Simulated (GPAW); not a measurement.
## RbBr (Fm-3m): dielectric function

Wanted: the dielectric function of RbBr (Fm-3m), with cost.

Main program and level: GPAW 26.7.0; PBE and many-body steps on it, plane waves.

This is a report of a sequence of runs, with most program output left out.

The database entry behind the starting cell differs from later determinations by our own check (about 0.5 % short), so it need not match the best structure at ambient conditions.

### Step 1. The starting structure

The structure is cubic, space group Fm-3m (No. 225). The conventional cell has a = 6.854 Å, b = 6.854 Å, c = 6.854 Å, α = 90.00°, β = 90.00°, γ = 90.00°. Nearest to Rb lie 6 Br at 3.43 Å. Br has 6 Rb at 3.43 Å nearest. Farther neighbours and most contacts between anions are not listed.

Structure file:

```xyz
2
Lattice="0.0000 3.4270 3.4270 3.4270 0.0000 3.4270 3.4270 3.4270 0.0000" Properties=species:S:1:pos:R:3 pbc="T T T"
Rb    0.0000    0.0000    0.0000
Br    3.4270    3.4270    3.4270
```

The cell and positions come from the Crystallography Open Database and are kept as given unless a step says otherwise.

### Step 2. Empty states on the mesh, 8×8×8 mesh, 107 bands

This step: GPAW 26.7.0; DFT, PBE, plane waves, PAW.

The sums over transitions need many empty states on a uniform mesh; this step solves for them.

Contents of run.py:

```python
import json
import numpy as np
from gpaw.mpi import world
from gpaw import GPAW

calc = GPAW('gs.gpw').fixed_density(kpts={'size': (8, 8, 8), 'gamma': True},
    nbands=124,
    convergence={'bands': 107},
    txt='nscf.txt')
calc.write('full.gpw', mode='all')
res = {}
kpts = calc.get_ibz_k_points()
res['kpts'] = kpts
res['eigenvalues'] = [calc.get_eigenvalues(kpt=k) for k in range(len(kpts))]
res['n_electrons'] = calc.get_number_of_electrons()

if world.rank == 0:
    with open('result.json', 'w') as f:
        json.dump(res, f, default=lambda x: x.tolist())
```

The run is started by

```sh
$ mpirun -n 4 gpaw python run.py
```

Run time: 67 s. Hardware: 4 MPI ranks of Intel Xeon Platinum 8488C (Sapphire Rapids), shared host; peak memory 0.82 GiB.

This step gave:

```yaml
gap: 4.368 eV
k_of_the_valence_top: 0, 0, 0
k_of_the_conduction_bottom: 0, 0, 0
least_direct_gap: 4.368 eV
k_points_computed: 29
lowest_point_of_the_top_converged_band_above_the_valence_top: 61.4677 eV
```

On this mesh the gap is 4.368 eV.

### Step 3. RPA response

The response function is computed on a frequency grid, with local fields up to the given cutoff.

This step: linear response, RPA, on PBE, plane waves, PAW.

Contents of run.py:

```python
import json
import numpy as np
from gpaw.mpi import world
from gpaw.response.df import DielectricFunction

df = DielectricFunction('full.gpw',
    ecut=50,
    nbands=107,
    eta=0.2,
    frequencies={'type': 'nonlinear', 'domega0': 0.05, 'omega2': 10.0},
    intraband=False,
    txt='df.txt')
res = {'optical': {}, 'eels': []}
for d in 'x':
    y0, y = df.get_dielectric_function(direction=d, xc='RPA', filename=None)
    res['optical'][d] = [y0.real, y0.imag, y.real, y.imag]
res['w'] = df.get_frequencies()
for q_c in [[0.125, 0, 0], [0.25, 0, 0], [0.5, 0, 0], [0.75, 0, 0], [1.25, 0, 0]]:
    res['eels'].append(df.get_eels_spectrum(q_c=q_c, xc='RPA', filename=None))

if world.rank == 0:
    with open('result.json', 'w') as f:
        json.dump(res, f, default=lambda x: x.tolist())
```

The run is started by

```sh
$ mpirun -n 4 gpaw python run.py
```

Wall time 70 s (4 MPI ranks); peak memory 1.2 GiB.

This step gave:

- ε at zero frequency: 2.355
- the same without local fields: 2.815

The static value is 2.36.

The ε₂ has structure finer than the step of the table below, so its rows give means over 1 eV, whole bins alone (the curve runs from 0 to 39.8 eV). Peaks (eV: height): xx, no local fields 7.2: 3.54, 9.2: 3.98, 14.6: 2.13, 17.6: 2.18; xx, local fields 7.4: 2.43, 9.4: 2.51, 16.0: 1.43.

RPA, broadening 0.2 eV. ε₂ against photon energy; means over each step:

```csv
photon energy (eV),"xx, no local fields","xx, local fields"
1,0.0106,0.00748
2,0.0244,0.0173
3,0.0491,0.0353
4,0.152,0.118
5,0.672,0.531
6,1.76,1.15
7,3.12,2.07
8,2.25,1.53
9,3.32,1.86
10,2.45,2.25
11,1.10,1.28
12,0.965,0.828
13,0.775,0.578
14,1.34,0.485
15,1.90,0.988
16,1.33,1.29
17,1.52,0.913
18,1.83,0.938
19,1.29,0.771
20,1.11,0.778
21,0.697,0.792
22,0.411,0.686
23,0.404,0.535
24,0.282,0.559
25,0.217,0.429
26,0.234,0.375
27,0.236,0.334
28,0.179,0.344
29,0.142,0.306
30,0.128,0.329
31,0.0879,0.274
32,0.0795,0.225
33,0.0654,0.212
34,0.0574,0.172
35,0.0514,0.153
36,0.0533,0.151
37,0.0491,0.133
38,0.0371,0.139
39,0.0331,0.109
```

The loss function, xx has structure finer than the step of the table below, so its rows give means over 1 eV, whole bins alone (the curve runs from 0 to 39.8 eV). Peaks (eV: height): 11.0: 0.781, 16.6: 0.648, 18.8: 0.720, 22.0: 1.01, 24.4: 0.931, 28.4: 0.625, 30.6: 0.644.

Optical limit, local fields. Table of loss function, xx by energy loss; means over each step:

energy loss (eV), loss function, xx and a bar:
```
        1       0.00 
        2       0.00 
        3       0.01 
        4       0.01 
        5       0.05 ##
        6       0.10 ###
        7       0.18 ######
        8       0.28 #########
        9       0.22 #######
       10       0.38 #############
       11       0.69 #######################
       12       0.67 ######################
       13       0.51 #################
       14       0.24 ########
       15       0.29 ##########
       16       0.48 ################
       17       0.58 ###################
       18       0.60 ####################
       19       0.65 ######################
       20       0.64 #####################
       21       0.63 #####################
       22       0.91 ##############################
       23       0.74 ########################
       24       0.80 ##########################
       25       0.80 ##########################
       26       0.68 ######################
       27       0.60 ####################
       28       0.56 ##################
       29       0.53 ##################
       30       0.55 ##################
       31       0.55 ##################
       32       0.43 ##############
       33       0.41 ##############
       34       0.33 ###########
       35       0.28 #########
       36       0.26 #########
       37       0.22 #######
       38       0.24 ########
       39       0.19 ######
```

The -Im 1/eps(q) has structure finer than the step of the table below, so its rows give means over 2 eV, whole bins alone (the curve runs from 0 to 39.8 eV). Peaks (eV: height): q = 0.198 1/A 11.0: 0.741, 18.8: 0.718, 22.0: 1.01, 24.4: 0.926; q = 0.397 1/A 11.6: 0.711, 18.8: 0.698, 22.0: 0.955, 24.4: 0.905; q = 0.794 1/A 16.4: 0.658, 18.4: 0.685, 22.0: 0.838, 24.4: 0.790; q = 1.191 1/A 12.8: 0.309, 22.0: 0.716, 24.4: 0.675; q = 1.985 1/A 30.6: 0.380.

RPA, local fields; q along the first reciprocal vector. Table of -Im 1/eps(q) by energy loss; means over each step:

```csv
energy loss (eV),q = 0.198 1/A,q = 0.397 1/A,q = 0.794 1/A,q = 1.191 1/A,q = 1.985 1/A
2,0.00288,0.00260,0.00189,0.00125,5.1e-4
4,0.0172,0.0117,0.00556,0.00343,0.00142
6,0.0962,0.0831,0.0454,0.0229,0.0116
8,0.244,0.228,0.170,0.102,0.0375
10,0.395,0.370,0.271,0.163,0.0618
12,0.661,0.609,0.445,0.267,0.0641
14,0.302,0.311,0.300,0.214,0.0760
16,0.490,0.509,0.525,0.402,0.112
18,0.614,0.618,0.598,0.464,0.148
20,0.635,0.631,0.588,0.489,0.213
22,0.807,0.784,0.719,0.623,0.259
24,0.787,0.768,0.686,0.597,0.272
26,0.674,0.650,0.599,0.549,0.304
28,0.555,0.551,0.537,0.523,0.320
30,0.546,0.547,0.538,0.526,0.344
32,0.444,0.446,0.444,0.455,0.339
34,0.326,0.331,0.344,0.383,0.351
36,0.248,0.251,0.270,0.310,0.326
38,0.217,0.218,0.230,0.268,0.314
```

### Step 4. ALDA response

This step: linear response, ALDA, on PBE, plane waves, PAW.

Edit run.py of step 3 so:

```diff
@@ -14,7 +14,7 @@
 for d in 'x':
-    y0, y = df.get_dielectric_function(direction=d, xc='RPA', filename=None)
+    y0, y = df.get_dielectric_function(direction=d, xc='ALDA', filename=None)
     res['optical'][d] = [y0.real, y0.imag, y.real, y.imag]
 res['w'] = df.get_frequencies()
-for q_c in [[0.125, 0, 0], [0.25, 0, 0], [0.5, 0, 0], [0.75, 0, 0], [1.25, 0, 0]]:
-    res['eels'].append(df.get_eels_spectrum(q_c=q_c, xc='RPA', filename=None))
+for q_c in [[0.5, 0, 0]]:
+    res['eels'].append(df.get_eels_spectrum(q_c=q_c, xc='ALDA', filename=None))
```

The run is started by

```sh
$ mpirun -n 4 gpaw python run.py
```

Run time: 25 s. Hardware: 4 MPI ranks; peak memory 1.3 GiB; 1.7 min of CPU time.

This step gave:

| Quantity | Value |
| --- | --- |
| ε at zero frequency | 2.527 |
| the same without local fields | 2.815 |

The static value is 2.53.

The ε₂ has structure finer than the step of the table below, so its rows give means over 2 eV, whole bins alone (the curve runs from 0 to 39.8 eV). Peaks (eV: height): xx, no local fields 7.2: 3.54, 9.2: 3.98, 14.6: 2.13, 17.6: 2.18; xx, local fields 7.2: 2.76, 9.4: 2.93, 15.6: 1.61.

ALDA, broadening 0.2 eV. Table of ε₂ by photon energy; means over each step:

```csv
photon energy (eV),"xx, no local fields","xx, local fields"
2,0.0255,0.0227
4,0.225,0.240
6,1.82,1.68
8,2.68,1.84
10,2.46,2.14
12,0.928,0.774
14,1.35,0.777
16,1.42,1.23
18,1.68,0.936
20,1.08,0.867
22,0.465,0.729
24,0.290,0.528
26,0.232,0.354
28,0.182,0.336
30,0.123,0.284
32,0.0785,0.192
34,0.0566,0.139
36,0.0517,0.116
38,0.0392,0.0976
```

### Step 5. RPA response, local-field cutoff (8×8×8 mesh, 107 bands, screening to 5 eV, broadening 0.2 eV)

This step: linear response, RPA, on PBE, plane waves, PAW.

Edit run.py of step 4 so:

```diff
@@ -6,3 +6,3 @@
 df = DielectricFunction('full.gpw',
-    ecut=50,
+    ecut=5,
     nbands=107,
@@ -14,3 +14,3 @@
 for d in 'x':
-    y0, y = df.get_dielectric_function(direction=d, xc='ALDA', filename=None)
+    y0, y = df.get_dielectric_function(direction=d, xc='RPA', filename=None)
     res['optical'][d] = [y0.real, y0.imag, y.real, y.imag]
@@ -18,3 +18,3 @@
 for q_c in [[0.5, 0, 0]]:
-    res['eels'].append(df.get_eels_spectrum(q_c=q_c, xc='ALDA', filename=None))
+    res['eels'].append(df.get_eels_spectrum(q_c=q_c, xc='RPA', filename=None))
```

The run is started by

```sh
$ mpirun -n 4 gpaw python run.py
```

Wall time 21 s (4 MPI ranks); peak memory 1 GiB; 83 s of CPU time.

Numbers from this step:

| Quantity | Value |
| --- | --- |
| ε at zero frequency | 2.815 |
| the same without local fields | 2.815 |

The static value is 2.82.

The ε₂ has structure finer than the step of the table below, so its rows give means over 1 eV, whole bins alone (the curve runs from 0 to 39.8 eV). Peaks (eV: height): xx, no local fields 7.2: 3.54, 9.2: 3.98, 14.6: 2.13, 17.6: 2.18; xx, local fields 7.2: 3.54, 9.2: 3.98, 14.6: 2.13, 17.6: 2.18.

RPA, broadening 0.2 eV. ε₂ against photon energy; means over each step:

```csv
photon energy (eV),"xx, no local fields","xx, local fields"
1,0.0106,0.0106
2,0.0244,0.0244
3,0.0491,0.0491
4,0.152,0.152
5,0.672,0.672
6,1.76,1.76
7,3.12,3.12
8,2.25,2.25
9,3.32,3.32
10,2.45,2.45
11,1.10,1.10
12,0.965,0.965
13,0.775,0.775
14,1.34,1.34
15,1.90,1.90
16,1.33,1.33
17,1.52,1.52
18,1.83,1.83
19,1.29,1.29
20,1.11,1.11
21,0.697,0.697
22,0.411,0.411
23,0.404,0.404
24,0.282,0.282
25,0.217,0.217
26,0.234,0.234
27,0.236,0.236
28,0.179,0.179
29,0.142,0.142
30,0.128,0.128
31,0.0879,0.0879
32,0.0795,0.0795
33,0.0654,0.0654
34,0.0574,0.0574
35,0.0514,0.0514
36,0.0533,0.0533
37,0.0491,0.0491
38,0.0371,0.0371
39,0.0331,0.0331
```

### Step 6. RPA response, fewer bands (8×8×8 mesh, 10 bands, screening to 50 eV, broadening 0.2 eV)

Edit run.py of step 5 so:

```diff
@@ -6,4 +6,4 @@
 df = DielectricFunction('full.gpw',
-    ecut=5,
-    nbands=107,
+    ecut=50,
+    nbands=10,
     eta=0.2,
@@ -17,3 +17,3 @@
 res['w'] = df.get_frequencies()
-for q_c in [[0.5, 0, 0]]:
+for q_c in []:
     res['eels'].append(df.get_eels_spectrum(q_c=q_c, xc='RPA', filename=None))
```

The run is started by

```sh
$ mpirun -n 4 gpaw python run.py
```

Wall time 9.3 s (4 MPI ranks); peak memory 1 GiB.

Numbers from this step:

```yaml
eps_at_zero_frequency: 1.721
the_same_without_local_fields: 1.772
```

### Step 7. RPA response, scissors (8×8×8 mesh, 107 bands, screening to 50 eV, broadening 0.2 eV)

Edit run.py of step 6 so:

```diff
@@ -7,3 +7,3 @@
     ecut=50,
-    nbands=10,
+    nbands=107,
     eta=0.2,
@@ -11,2 +11,3 @@
     intraband=False,
+    eshift=1.5,
     txt='df.txt')
```

The run is started by

```sh
$ mpirun -n 4 gpaw python run.py
```

It took 16 s on 4 MPI ranks; peak memory 1.2 GiB.

This step gave:

| Property | Result |
| --- | --- |
| ε at zero frequency | 2.187 |
| the same without local fields | 2.563 |

The static value is 2.19.

The ε₂ has structure finer than the step of the table below, so its rows give means over 1 eV, whole bins alone (the curve runs from 0 to 39.8 eV). Peaks (eV: height): xx, no local fields 8.8: 3.46, 10.8: 3.93, 16.0: 2.10, 19.0: 2.16; xx, local fields 8.8: 2.53, 11.0: 2.54, 17.4: 1.45.

RPA, broadening 0.2 eV. Table of ε₂ by photon energy; means over each step:

```csv
photon energy (eV),"xx, no local fields","xx, local fields"
1,0.00596,0.00424
2,0.0129,0.00921
3,0.0226,0.0161
4,0.0388,0.0278
5,0.0794,0.0586
6,0.376,0.305
7,1.08,0.788
8,2.57,1.61
9,2.84,2.06
10,2.54,1.42
11,3.29,2.31
12,1.61,1.83
13,0.963,0.974
14,0.896,0.732
15,0.839,0.462
16,1.87,0.716
17,1.66,1.24
18,1.19,1.11
19,1.92,0.935
20,1.44,0.887
21,1.31,0.772
22,0.849,0.755
23,0.516,0.838
24,0.417,0.553
25,0.351,0.567
26,0.230,0.513
27,0.225,0.405
28,0.239,0.370
29,0.220,0.330
30,0.146,0.343
31,0.141,0.316
32,0.105,0.325
33,0.0819,0.244
34,0.0750,0.232
35,0.0596,0.191
36,0.0540,0.168
37,0.0537,0.154
38,0.0500,0.143
39,0.0455,0.148
```

### Step 8. RPA response, q off the mesh (8×8×8 mesh, 107 bands, screening to 30 eV, broadening 0.2 eV)

Edit run.py of step 7 so:

```diff
@@ -6,3 +6,3 @@
 df = DielectricFunction('full.gpw',
-    ecut=50,
+    ecut=30,
     nbands=107,
@@ -11,3 +11,2 @@
     intraband=False,
-    eshift=1.5,
     txt='df.txt')
@@ -18,3 +17,3 @@
 res['w'] = df.get_frequencies()
-for q_c in []:
+for q_c in [[0.137, 0, 0]]:
     res['eels'].append(df.get_eels_spectrum(q_c=q_c, xc='RPA', filename=None))
```

The run is started by

```sh
$ mpirun -n 4 gpaw python run.py
```

Run time: 23 s. Hardware: 4 MPI ranks; peak memory 1.1 GiB.

The run stopped with an error after 23 s.

The program's words: ValueError: Requested k-point is not on the grid. Please check that your q-points of interest are commensurate with the k-point grid.

The fault put into this input: q off the mesh.

### Step 9. The runs together

Times are wall times on 4 MPI ranks of Intel Xeon Platinum 8488C (Sapphire Rapids), shared host, good to a factor of about two.

```csv
run,ε(0),without local fields,time
RPA response,2.36,2.82,70 s
ALDA response,2.53,2.82,25 s
"RPA response, local-field cutoff (8×8×8 mesh, 107 bands, screening to 5 eV, broadening 0.2 eV)",2.82,2.82,21 s
"RPA response, fewer bands (8×8×8 mesh, 10 bands, screening to 50 eV, broadening 0.2 eV)",1.72,1.77,9.3 s
"RPA response, scissors (8×8×8 mesh, 107 bands, screening to 50 eV, broadening 0.2 eV)",2.19,2.56,16 s
```

### Step 10. What came out

- RPA response: ε(0) 2.36
- ALDA response: ε(0) 2.53
- RPA response, local-field cutoff (8×8×8 mesh, 107 bands, screening to 5 eV, broadening 0.2 eV): ε(0) 2.82
- RPA response, fewer bands (8×8×8 mesh, 10 bands, screening to 50 eV, broadening 0.2 eV): ε(0) 1.72
- RPA response, scissors (8×8×8 mesh, 107 bands, screening to 50 eV, broadening 0.2 eV): ε(0) 2.19

**Reading.** In the optical limit the electronic ε(0) is 2.36, against 2.82 without local fields. ALDA response: ε(0) = 2.53. RPA response, local-field cutoff (8×8×8 mesh, 107 bands, screening to 5 eV, broadening 0.2 eV): ε(0) = 2.82. RPA response, fewer bands (8×8×8 mesh, 10 bands, screening to 50 eV, broadening 0.2 eV): ε(0) = 1.72. RPA response, scissors (8×8×8 mesh, 107 bands, screening to 50 eV, broadening 0.2 eV): ε(0) = 2.19. ε(0) converges slowly with a Γ-centred mesh, and this one is not shown settled. Unless a shift is named, the levels are those of the density functional, and only a kernel with a long-range part can bind an exciton.

[Paths, hosts, dates, memory and timing lines, banners, echoed tables and standing remarks are left out of the program output.]

[Logs are printed without paths, hosts, clocks, repeated set-up lines and the standing remarks that a program may print on its own settings, such as how far it seeks lower states.]

[Runs of the session that timed out or met a known fault of the program may be left out.]

[Hosts, paths, dates, database ids (printed as entryN), source tags and the programs' standing remarks are cut or masked in the printed files.]
